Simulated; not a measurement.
# SrHfO3 (Pm-3m): following an unstable mode

Which phase does SrHfO3 (Pm-3m) fall into along its unstable mode, and how much energy does it gain?

Method: DFT PBEsol, scalar-relativistic, plane waves, PAW; PAW set soft_1.

**1. The structure**

Symmetry: Pm-3m, No. 221, cubic system. Conventional cell: a = 4.106 Å, b = 4.106 Å, c = 4.106 Å, α = 90.00°, β = 90.00°, γ = 90.00°. Nearest to Sr lie 12 O at 2.90 Å. Nearest to Hf lie 6 O at 2.05 Å. O has 2 Hf at 2.05 Å and 4 Sr at 2.90 Å nearest. Farther neighbours and most contacts between anions are not listed.

**2. Response at finite wavevector**

The cell comes from relaxations at this level that are not shown. Stability and thermal properties need the whole zone. Linear response on a 4×4×4 q mesh gives force constants as far as a supercell of that size would, and the tensors from the zone-centre run are typed in so that the long-range dipole term is interpolated apart.

input.yaml

```yaml
crystal:
  lattice:
    - [4.1062438811, 0.0, 0.0]
    - [0.0, 4.1062438811, 0.0]
    - [0.0, 0.0, 4.1062438811]
  atoms:
    - { symbol: Sr, position: [0.5, 0.5, 0.5] }
    - { symbol: Hf, position: [0.0, 0.0, 0.0] }
    - { symbol: O, position: [0.5, 0.0, 0.0] }
    - { symbol: O, position: [0.0, 0.5, 0.0] }
    - { symbol: O, position: [0.0, 0.0, 0.5] }
kpoints:
  mp_grid: { grid: [8, 8, 8] }
hamiltonian:
  xc: pbesol
  pseudopotentials: { kind: paw, paw: { folder: soft_1 }, xc_functional: pbe }
scf:
  occupations: { method: fixed }
output:
  eigenvalues: true
phonons:
  method: dfpt
  qmesh: [4, 4, 4]
  temperatures: { t_max: 1000, t_step: 50 }
  qpath:
    path:
      - [[0.0, 0.0, 0.0], [0.0, 0.5, 0.0], [0.5, 0.5, 0.0], [0.0, 0.0, 0.0], [0.5, 0.5, 0.5], [0.0, 0.5, 0.0]]
      - [[0.5, 0.5, 0.5], [0.5, 0.5, 0.0]]
    npoints: 10
  non_analytic_term:
    high_frequency_dielectric_tensor: [[4.4716, 0.0, 0.0], [0.0, 4.4716, 0.0], [0.0, 0.0, 4.4716]]
    born_effective_charges:
      - { species: Sr, tensor: [[2.5895, 0.0, 0.0], [0.0, 2.5895, 0.0], [0.0, 0.0, 2.5895]] }
      - { species: Hf, tensor: [[5.7673, 0.0, 0.0], [0.0, 5.7673, 0.0], [0.0, 0.0, 5.7673]] }
      - { species: O, tensor: [[-4.6434, 0.0, 0.0], [0.0, -1.8567, 0.0], [0.0, 0.0, -1.8567]] }
      - { species: O, tensor: [[-1.8567, 0.0, 0.0], [0.0, -4.6434, 0.0], [0.0, 0.0, -1.8567]] }
      - { species: O, tensor: [[-1.8567, 0.0, 0.0], [0.0, -1.8567, 0.0], [0.0, 0.0, -4.6434]] }
    source: "zone-centre run at this cell"
```

The run is started by

```console
$ dft run input.yaml --threads 4 --pin off --max-ram 10240MiB --backend cpu --events-out ev --progress --plain --runs-dir out
```

Numbers of over 12 decimals in the logs are rounded to 6 here.

The log of the run:

```text
Engine: dft, aarch64-unknown-linux-gnu
Pseudopotentials: kind: paw
Pseudopotential: Sr, paw, valence charge 10, recommended cutoff 420 eV (normal), soft_1/Sr.paw
Pseudopotential: Hf, paw, valence charge 26, recommended cutoff 420 eV (normal), soft_1/Hf.paw
Pseudopotential: O, paw, valence charge 6, recommended cutoff 420 eV (normal), soft_1/O.paw
Functional definition: PBEsol
  exchange = pbesol_x
  correlation = pbesol_c
Crystal: 5 atoms, lattice volume = 69.236 Å³
Basis set: ecut = 420 eV, 1357 PW (Γ), exchange–correlation on 60×60×60 points (8 copies of the dense FFT grid, shifted against one another)
Bands: 33, of which v1, the nominal top of the filled ones, is band 27 counted from 1 (26 counted from 0)
Symmetry: 48 space group operations
k-points: 35 of 512
Non-local potential: Sr, projectors of the file, l = 0: 3, l = 1: 2, l = 2: 2
Non-local potential: Hf, projectors of the file, l = 0: 3, l = 1: 2, l = 2: 2, l = 3: 3
Non-local potential: O, projectors of the file, l = 0: 2, l = 1: 2, l = 2: 1
PAW form: soft (Blöchl's): semilocal exchange-correlation on the pseudo side does not see the compensation charge
PAW frozen core: Sr, regenerated for the run's functional, and the local potential with it (the file was generated under x = pbe(κ = 0.804, μ = 0.219515), c = pbe(β = 0.066725))
PAW frozen core: Hf, regenerated for the run's functional, and the local potential with it (the file was generated under x = pbe(κ = 0.804, μ = 0.219515), c = pbe(β = 0.066725))
PAW frozen core: O, regenerated for the run's functional, and the local potential with it (the file was generated under x = pbe(κ = 0.804, μ = 0.219515), c = pbe(β = 0.066725))
PAW one-centre angular grid: Sr, 110 points (default); XC on 64 Gauss nodes
PAW one-centre angular grid: Hf, 590 points (default); XC on 64 Gauss nodes
PAW one-centre angular grid: O, 110 points (default); XC on 64 Gauss nodes
Initial density: superposition of atomic densities (chi_scale 0.1, normalization cell, long waves kept (reshape's long-wave potential 0.00 eV rms))
Initial wavefunctions: pseudopotential atomic-orbital guess
Functional: x = pbesol(κ = 0.804, μ = 0.123457), c = pbesol(β = 0.046)
SCF iter   1: F=—  HF=-20784.020179 eV  |F-HF|=—  |Δ(HF+E_count)|=         —  Δρ=9.19e-2  dr2=4.77e0  ethr=3.10e-3  ⟨swp⟩=5.1  Hψ=4339  notcnv=0  defer=110
preconditioner: auto → Resta (q_TF=auto, 2.618 Å⁻¹)  ε∞=4.7  [insulator: Δε(μ)=2.194 eV  Ē_g=15.450 eV  n_scr=18 (ndim 8)  ℏωp=29.6 eV  f_vac=0.000  ε∞_Penn≈4.7]
SCF iter   2: F=—  HF=-20782.960507 eV  |F-HF|=—  |Δ(HF+E_count)|=    1.06e0  Δρ=3.39e-2  dr2=6.99e-1  ethr=3.10e-3  ⟨swp⟩=2.8  Hψ=2575  notcnv=0  defer=105
SCF iter   3: F=—  HF=-20782.799260 eV  |F-HF|=—  |Δ(HF+E_count)|=   1.61e-1  Δρ=1.88e-2  dr2=2.10e-1  ethr=1.29e-3  ⟨swp⟩=2.0  Hψ=1778  notcnv=0  defer=120
SCF iter   4: F=—  HF=-20782.772916 eV  |F-HF|=—  |Δ(HF+E_count)|=   2.63e-2  Δρ=6.10e-3  dr2=1.35e-2  ethr=3.88e-4  ⟨swp⟩=3.0  Hψ=2195  notcnv=0  defer=127
SCF iter   5: F=—  HF=-20782.779760 eV  |F-HF|=—  |Δ(HF+E_count)|=   6.84e-3  Δρ=2.40e-3  dr2=3.39e-3  ethr=2.51e-5  ⟨swp⟩=2.0  Hψ=1945  notcnv=0  defer=134
SCF iter   6: F=—  HF=-20782.780317 eV  |F-HF|=—  |Δ(HF+E_count)|=   5.57e-4  Δρ=4.06e-4  dr2=1.16e-4  ethr=6.28e-6  ⟨swp⟩=2.2  Hψ=2126  notcnv=0  defer=134
SCF iter   7: F=—  HF=-20782.780477 eV  |F-HF|=—  |Δ(HF+E_count)|=   1.61e-4  Δρ=1.58e-4  dr2=1.88e-5  ethr=2.14e-7  ⟨swp⟩=2.0  Hψ=2046  notcnv=0  defer=120
SCF iter   8: F=—  HF=-20782.780501 eV  |F-HF|=—  |Δ(HF+E_count)|=   2.41e-5  Δρ=5.14e-5  dr2=2.14e-6  ethr=3.48e-8  ⟨swp⟩=2.0  Hψ=1972  notcnv=0  defer=87
SCF iter   9: F=—  HF=-20782.780495 eV  |F-HF|=—  |Δ(HF+E_count)|=   6.04e-6  Δρ=1.07e-5  dr2=1.04e-7  ethr=3.95e-9  ⟨swp⟩=2.3  Hψ=1901  notcnv=0  defer=75
SCF iter  10: F=—  HF=-20782.780495 eV  |F-HF|=—  |Δ(HF+E_count)|=   3.98e-9  Δρ=1.62e-6  dr2=1.32e-9  ethr=1.93e-10  ⟨swp⟩=2.2  Hψ=1886  notcnv=0  defer=75
SCF iter  11: F=—  HF=-20782.780495 eV  |F-HF|=—  |Δ(HF+E_count)|=  6.08e-10  Δρ=3.17e-7  dr2=5.14e-11  ethr=2.44e-12  ⟨swp⟩=2.3  Hψ=2031  notcnv=0  defer=75
SCF iter  12: F=—  HF=-20782.780495 eV  |F-HF|=—  |Δ(HF+E_count)|=  1.09e-11  Δρ=1.51e-7  dr2=1.07e-11  ethr=1.00e-12  ⟨swp⟩=15.7  Hψ=8139  notcnv=0
SCF iter  13: F=-20782.780495 eV  HF=-20782.780495 eV  |F-HF|=7.28e-12  |Δ(HF+E_count)|=  7.28e-12  Δρ=1.79e-8  dr2=1.23e-13  ethr=1.00e-12  ⟨swp⟩=6.0  Hψ=5133  notcnv=0
SCF 1 converged in 13 iterations: F = -20782.780495 eV  dr2 = 1.23e-13
  greatest PAW one-centre occupation: 0.999 electrons in one spin orbital (limit 2), on the Hf atom at site 1 (counted from 0), in its partial waves of l = 0
NSCF: frozen V_eff on 35 k-points
NSCF: frozen V_eff on 125 k-points
DFPT response loops at q = (0, 0, 0) (fractional): preconditioner auto → none (the input reference at scf.mixing.eps_inf says where Resta's filter doesn't serve); β = 0.50; Broyden in place of MSR1
NSCF: frozen V_eff on 400 k-points
DFPT response loops at q = (0, 0, 0.25) (fractional): preconditioner auto → Resta (q_TF=auto, 2.618 Å⁻¹)  ε∞=4.0 (no band partly filled); β = 1.00, the filter's whole step (`scf.mixing.beta` (0.50) is not read by the response loops at its default; to damp them type it under 1.00, their step now; it binds the ground state too); Broyden in place of MSR1
NSCF: frozen V_eff on 250 k-points
DFPT response loops at q = (0, 0, -0.5) (fractional): mixed as the last ones told, above
NSCF: frozen V_eff on 640 k-points
DFPT response loops at q = (0, 0.25, 0.25) (fractional): mixed as the last ones told, above
NSCF: frozen V_eff on 400 k-points
DFPT response loops at q = (0, 0.25, -0.5) (fractional): mixed as the last ones told, above
NSCF: frozen V_eff on 250 k-points
DFPT response loops at q = (0, -0.5, -0.5) (fractional): mixed as the last ones told, above
NSCF: frozen V_eff on 1024 k-points
DFPT response loops at q = (0.25, 0.25, 0.25) (fractional): preconditioner auto → none (the input reference at scf.mixing.eps_inf says where Resta's filter doesn't serve); β = 0.50; Broyden in place of MSR1
NSCF: frozen V_eff on 640 k-points
DFPT response loops at q = (0.25, 0.25, -0.5) (fractional): preconditioner auto → Resta (q_TF=auto, 2.618 Å⁻¹)  ε∞=4.0 (no band partly filled); β = 1.00, the filter's whole step (`scf.mixing.beta` (0.50) is not read by the response loops at its default; to damp them type it under 1.00, their step now; it binds the ground state too); Broyden in place of MSR1
NSCF: frozen V_eff on 400 k-points
DFPT response loops at q = (0.25, -0.5, -0.5) (fractional): mixed as the last ones told, above
NSCF: frozen V_eff on 250 k-points
DFPT response loops at q = (-0.5, -0.5, -0.5) (fractional): preconditioner auto → none (the input reference at scf.mixing.eps_inf says where Resta's filter doesn't serve); β = 0.50; Broyden in place of MSR1
SCF converged after 13 iterations
Free energy (F): -20782.780495 eV
Harris-Foulkes:  -20782.780495 eV  (|F-HF|=7.28e-12)
Internal energy: -20782.780495 eV  (E = F + TS)
E sigma→0 (E₀):  -20782.780495 eV
Fermi energy:    10.345416 eV
--- Per-component energies (eV) ---
  E_band       = -152.080130
  E_kinetic    = 1145.115203
  E_local      = -9516.679197  (includes V_loc(G=0)·N_el)
  E_nonlocal   = 464.288178
  E_hartree    = 4341.737270
  E_xc         = -651.962753
  E_vxc        = -684.174891  (∫ρ·V_xc dr)
  E_paw        = -10692.054576  (= ΣΔE_a)
  E_vpaw       = -244.106274  (= ΣTr[D̂ρ^β])
  E_aug_tail   = 0.002306  (compensation charges beyond the density's cutoff)
  E_ewald      = -5874.718195
  E_core_change = 1.491268  (= ΣΔE_core)
  E_smearing   = -0.000000  (= −TS)
  E_closure    = 0.000000  (closes the sum)
  Σ components = -20782.780495   (vs F -20782.780495, Δ=0.00e0)
--- Band table (eV; the first three rows and the last of 35) ---
  k-point 0: bands = [... 23 lower, 9.3645, 10.1693, 10.1693, 10.1693, 14.0693, 14.0693, 14.0693, 14.9104, ... 2 higher]
  k-point 1: bands = [... 23 lower, 9.2511, 9.6540, 10.1144, 10.1144, 14.1375, 14.4587, 14.4587, 15.2575, ... 2 higher]
  k-point 2: bands = [... 23 lower, 8.8342, 9.0011, 10.0330, 10.0330, 14.3202, 15.3863, 15.3863, 15.9450, ... 2 higher]
  k-point 34: bands = [... 23 lower, 6.8131, 10.3454, 10.3454, 10.3454, 16.5501, 16.5501, 16.5501, 18.6052, ... 2 higher]
--- Phonons (Γ-DFPT): 4 representative perturbations + reference (Σ response iterations 12) ---
  ASR residual: 2.061e-5 → 0.000e0 eV/Å²; symmetrization residual: 3.334e-6 eV/Å²
  ASR residual per site (eV/Å²): 8.54e-6 1.97e-5 2.06e-5 2.06e-5 2.06e-5
  Γ frequencies (cm⁻¹): -58.73 -58.73 -58.73 0.00 0.00 0.00 120.14 120.14 120.14 179.47 179.47 179.47 587.72 587.72 587.72
--- Phonons (arbitrary-q DFPT): 10 irreducible q on the 4×4×4 mesh ---
  q = [0.0000, 0.0000, 0.0000] (star 1, of the zone-centre solve; hermiticity 3.67e-7, symmetrization 4.55e-12): -58.73 -58.73 -58.73 -0.00 0.00 0.00 120.14 120.14 120.14 179.47 179.47 179.47 587.72 587.72 587.72
  q = [0.0000, 0.0000, 0.2500] (star 6, 9 solved perturbations in 1560 linear systems a pass and spin channel, the states on 200 of 512 k-point pairs; hermiticity 1.58e-7, symmetrization 5.62e-13): -14.18 -14.18 51.58 51.58 114.11 144.65 149.15 153.06 153.06 201.87 201.87 360.90 583.86 583.86 777.68
  q = [0.0000, 0.0000, -0.5000] (star 3, 9 solved perturbations in 975 linear systems a pass and spin channel, the states on 125 of 512 k-point pairs; hermiticity 1.10e-7, symmetrization 3.57e-12): 46.19 46.19 64.77 64.77 144.50 156.88 156.88 170.92 176.89 240.46 240.46 372.11 579.66 579.66 798.27
  q = [0.0000, 0.2500, 0.2500] (star 12, 9 solved perturbations in 2460 linear systems a pass and spin channel, the states on 320 of 512 k-point pairs; hermiticity 1.59e-7, symmetrization 1.28e-13): -60.96 38.95 39.03 84.85 88.76 130.31 140.61 194.48 205.49 239.97 250.83 370.40 580.06 624.35 798.78
  q = [0.0000, 0.2500, -0.5000] (star 12, 15 solved perturbations on 200 of 512 k-point pairs; hermiticity 9.08e-8, symmetrization 2.97e-14): -85.79 43.06 55.94 61.66 96.89 134.42 171.41 200.84 241.10 259.01 286.45 379.30 575.91 631.10 818.40
  q = [0.0000, -0.5000, -0.5000] (star 3, 9 solved perturbations in 975 linear systems a pass and spin channel, the states on 125 of 512 k-point pairs; hermiticity 1.24e-7, symmetrization 2.23e-13): -163.58 -19.39 -19.39 63.98 104.61 166.96 166.96 241.82 241.82 301.89 301.89 386.79 571.82 649.82 838.46
  q = [0.2500, 0.2500, 0.2500] (star 8, 4 solved perturbations in 1376 linear systems a pass and spin channel, the states on 512 of 512 k-point pairs; hermiticity 7.02e-8, symmetrization 1.57e-12): -70.54 -39.11 -39.11 66.38 66.38 76.75 178.98 192.05 192.05 299.07 299.07 370.85 620.24 620.24 817.43
  q = [0.2500, 0.2500, -0.5000] (star 12, 9 solved perturbations in 2460 linear systems a pass and spin channel, the states on 320 of 512 k-point pairs; hermiticity 1.10e-7, symmetrization 5.81e-13): -108.29 -67.72 -17.56 57.98 59.79 80.59 182.17 186.06 238.74 314.86 327.49 375.25 616.06 632.69 835.22
  q = [0.2500, -0.5000, -0.5000] (star 6, 9 solved perturbations in 1560 linear systems a pass and spin channel, the states on 200 of 512 k-point pairs; hermiticity 1.38e-7, symmetrization 2.68e-13): -169.75 -93.24 -93.24 67.44 67.80 67.80 177.61 236.13 236.13 342.54 342.54 376.41 618.57 645.18 852.04
  q = [-0.5000, -0.5000, -0.5000] (star 1, 4 solved perturbations in 350 linear systems a pass and spin channel, the states on 125 of 512 k-point pairs; hermiticity 1.31e-7, symmetrization 4.01e-12): -175.84 -175.84 -175.84 68.29 68.29 68.29 230.33 230.33 230.33 365.51 365.51 365.51 640.48 640.48 866.08
  sum rule: each row above includes the acoustic sum rule's correction from the zone centre's row sums; it moved no ω² by more than (0.59 cm⁻¹)²
  mesh force constants: q→R imaginary residual 1.28e-18; ASR residual 2.061e-5 → 0.000e0 eV/Å²; symmetrization residual 3.908e-14 eV/Å²
  interpolated dispersion: 63 rows × 15 modes
  density of states and harmonic sums: on the 16×16×16 q-mesh, interpolated from the force constants of a 4×4×4 supercell (with the dipole–dipole term of supplied tensors)
  largest difference from the sums on the solved wave vectors: F 1.00e-1 eV, S 1.35e-4 and C_V 3.45e-5 eV/K
  zero-point energy: 0.239812 eV/cell   skipped modes (ω ≤ 0): 292, of them read as no rigid motion or as one in doubt: 289 (1.660e0 modes/cell left out, lowest -175.84 cm⁻¹)   left out of the sums: 1.11e-1 of the cell's modes: C_V's classical limit lies that fraction below 3 k_B per atom; for a crystal, a wire or a layer, F and S can be off by more, and a phonons.interpolated_qmesh denser along its periods is the remedy for the sampling
```

Wall time 17 min (4 threads of Arm Neoverse V1, shared host); peak memory 2.8 GiB.

In the SCF lines HF is the Harris–Foulkes energy and dr2 the Hartree energy of the density residual, in eV; the loop may stop once dr2 is under the threshold and the program's other checks hold. Hψ counts applications of the Hamiltonian.

This step gave:

```yaml
gap_on_the_k_mesh: 3.724 eV
volume_per_atom: 13.85 Å³
sum_rule_residual_before_enforcement: 2.06e-5 eV/Å²
lowest_frequency_on_the_path: -175.8 cm⁻¹
point_group: m-3m
highest_frequency_on_the_path_or_at_a_solved_wavevector: 866.1 cm⁻¹
highest_optical_mode_at_the_zone_centre_no_lo_to_term: 587.7 cm⁻¹
lowest_optical_zone_centre_mode: -58.73 cm⁻¹
lowest_mode_on_the_q_mesh_acoustic_modes_at_gamma_apart: -175.8 cm⁻¹
```

Frequencies (cm⁻¹) solved at each irreducible wavevector; negative means imaginary. Frequencies by wavevector, by row:

```tsv
q in reciprocal lattice units	star	mode 1	mode 2	mode 3	mode 4	mode 13	mode 14	mode 15
0 0 0	1	-58.7	-58.7	-58.7	0	587.7	587.7	587.7
0 0 0.25	6	-14.2	-14.2	51.6	51.6	583.9	583.9	777.7
0 0 -0.5	3	46.2	46.2	64.8	64.8	579.7	579.7	798.3
0 0.25 0.25	12	-61	39	39	84.8	580.1	624.4	798.8
0 0.25 -0.5	12	-85.8	43.1	55.9	61.7	575.9	631.1	818.4
0 -0.5 -0.5	3	-163.6	-19.4	-19.4	64	571.8	649.8	838.5
0.25 0.25 0.25	8	-70.5	-39.1	-39.1	66.4	620.2	620.2	817.4
0.25 0.25 -0.5	12	-108.3	-67.7	-17.6	58	616.1	632.7	835.2
0.25 -0.5 -0.5	6	-169.8	-93.2	-93.2	67.4	618.6	645.2	852
-0.5 -0.5 -0.5	1	-175.8	-175.8	-175.8	68.3	640.5	640.5	866.1
```

Interpolated from a 4×4×4 q mesh, with the LO-TO term (at Γ the limit along the path; where Γ stands inside the path, tables give the limit on arrival). The phonon branches at the labelled points (cm⁻¹):

```tsv
point	branch 1	branch 2	branch 3	branch 4	branch 12	branch 13	branch 14	branch 15
Γ	-59	-59	0	0	348	588	588	752
halfway	-14	-14	52	52	361	584	584	778
X	46	46	65	65	372	580	580	798
halfway	-86	43	56	62	379	576	631	818
M	-164	-19	-19	64	387	572	650	838
halfway	-61	39	39	85	370	580	624	799
Γ	-59	-59	0	0	348	588	588	752
halfway	-70	-39	-39	66	371	620	620	817
R	-176	-176	-176	68	366	640	640	866
halfway	-108	-68	-18	58	375	616	633	835
X	46	46	65	65	372	580	580	798
jump to R	-176	-176	-176	68	366	640	640	866
halfway	-170	-93	-93	67	376	619	645	852
M	-164	-19	-19	64	387	572	650	838
```

Symmetry leaves 10 wavevectors to solve. The lowest mode among them, the acoustic zeros apart, lies at q = (-0.5, -0.5, -0.5) and is imaginary, 175.8i cm⁻¹, so the energy falls along it.

**3. The mode frozen in, largest atomic shift 0 Å**

The mode followed lies at q = (-0.5, -0.5, -0.5) with frequency 175.8i cm⁻¹ and is 3-fold degenerate, the softest among the wavevectors solved. At small amplitude the distorted cell has space group no. 140 by a symmetry search on the positions. The undistorted cell that holds it gives the zero of energy on the same k mesh.

System of this step: SrHfO3. Symmetry: Pm-3m, No. 221, cubic system. The conventional cell has a = 4.106 Å, b = 4.106 Å, c = 4.106 Å, α = 90.00°, β = 90.00°, γ = 90.00°. Sr has 12 O at 2.90 Å nearest. Hf has 6 O at 2.05 Å nearest. Nearest to O lie 2 Hf at 2.05 Å and 4 Sr at 2.90 Å. Farther neighbours and most contacts between anions are not listed.

input.yaml

```yaml
crystal:
  lattice:
    - [4.1062438811, 4.1062438811, 0.0]
    - [4.1062438811, 0.0, 4.1062438811]
    - [4.1062438811, 0.0, -4.1062438811]
  atoms:
    - { symbol: Sr, position: [0.5, 0.25, 0.75] }
    - { symbol: Sr, position: [0.5, 0.75, 0.25] }
    - { symbol: Hf, position: [0.0, 0.0, 1.0] }
    - { symbol: Hf, position: [0.0, 0.5, 0.5] }
    - { symbol: O, position: [0.0, 0.75, 0.75] }
    - { symbol: O, position: [0.0, 0.25, 0.25] }
    - { symbol: O, position: [0.5, 0.25, 0.25] }
    - { symbol: O, position: [0.5, 0.75, 0.75] }
    - { symbol: O, position: [0.0, 0.25, 0.75] }
    - { symbol: O, position: [0.0, 0.75, 0.25] }
kpoints:
  mp_grid: { grid: [6, 6, 6] }
hamiltonian:
  xc: pbesol
  pseudopotentials: { kind: paw, paw: { folder: soft_1 }, xc_functional: pbe }
scf:
  occupations: { method: gaussian, width: 0.02 }
output:
  forces: true
  stress: true
  eigenvalues: true
```

The log of the run:

```text
[...]
Crystal: 10 atoms, lattice volume = 138.473 Å³
Basis set: ecut = 420 eV, 2733 PW (Γ), exchange–correlation on 80×80×80 points (8 copies of the dense FFT grid, shifted against one another)
Bands: 65, of which v1, the nominal top of the filled ones, is band 54 counted from 1 (53 counted from 0)
Symmetry: 96 space group operations
[...]
k-points: 16 of 216
[...]
k-point 0: bands = [... 50 lower, 10.1693, 10.3454, 10.3454, 10.3454, 14.0693, 14.0693, 14.0693, 14.9104, ... 5 higher]
  k-point 1: bands = [... 50 lower, 9.9446, 10.1780, 10.1780, 10.2723, 14.4152, 14.4311, 14.4311, 15.3652, ... 5 higher]
  k-point 2: bands = [... 50 lower, 9.5899, 9.8228, 9.8228, 10.0785, 15.1462, 15.1462, 15.3162, 16.2651, ... 5 higher]
  k-point 15: bands = [... 50 lower, 9.4236, 9.5670, 9.7885, 10.0778, 15.2344, 16.3560, 16.7060, 16.8814, ... 5 higher]
[key lines of the parts left out:]
SCF converged after 10 iterations
Free energy (F): -41565.561186 eV
Fermi energy:    12.207360 eV
P = ⅓ Tr σ = -0.0005 GPa (-0.005 kbar)
```

Elapsed: 3.4 s, on 4 threads; peak memory 0.56 GiB.

This step gave:

| Item | Value |
| --- | --- |
| pressure | -5.16e-4 GPa |
| energy from the undistorted cell | 0 meV/atom |

At this level the gap is 3.72 eV on the k-mesh of the self-consistent run, which can miss the band edges.

(Part 1 of 2 ends here.)

[Logs are printed without paths, hosts, clocks, repeated set-up lines and the standing remarks that a program may print on its own settings, such as how far it seeks lower states.]

[Hosts, paths, dates, database ids (printed as entryN), source tags and the programs' standing remarks are cut or masked in the printed files.]
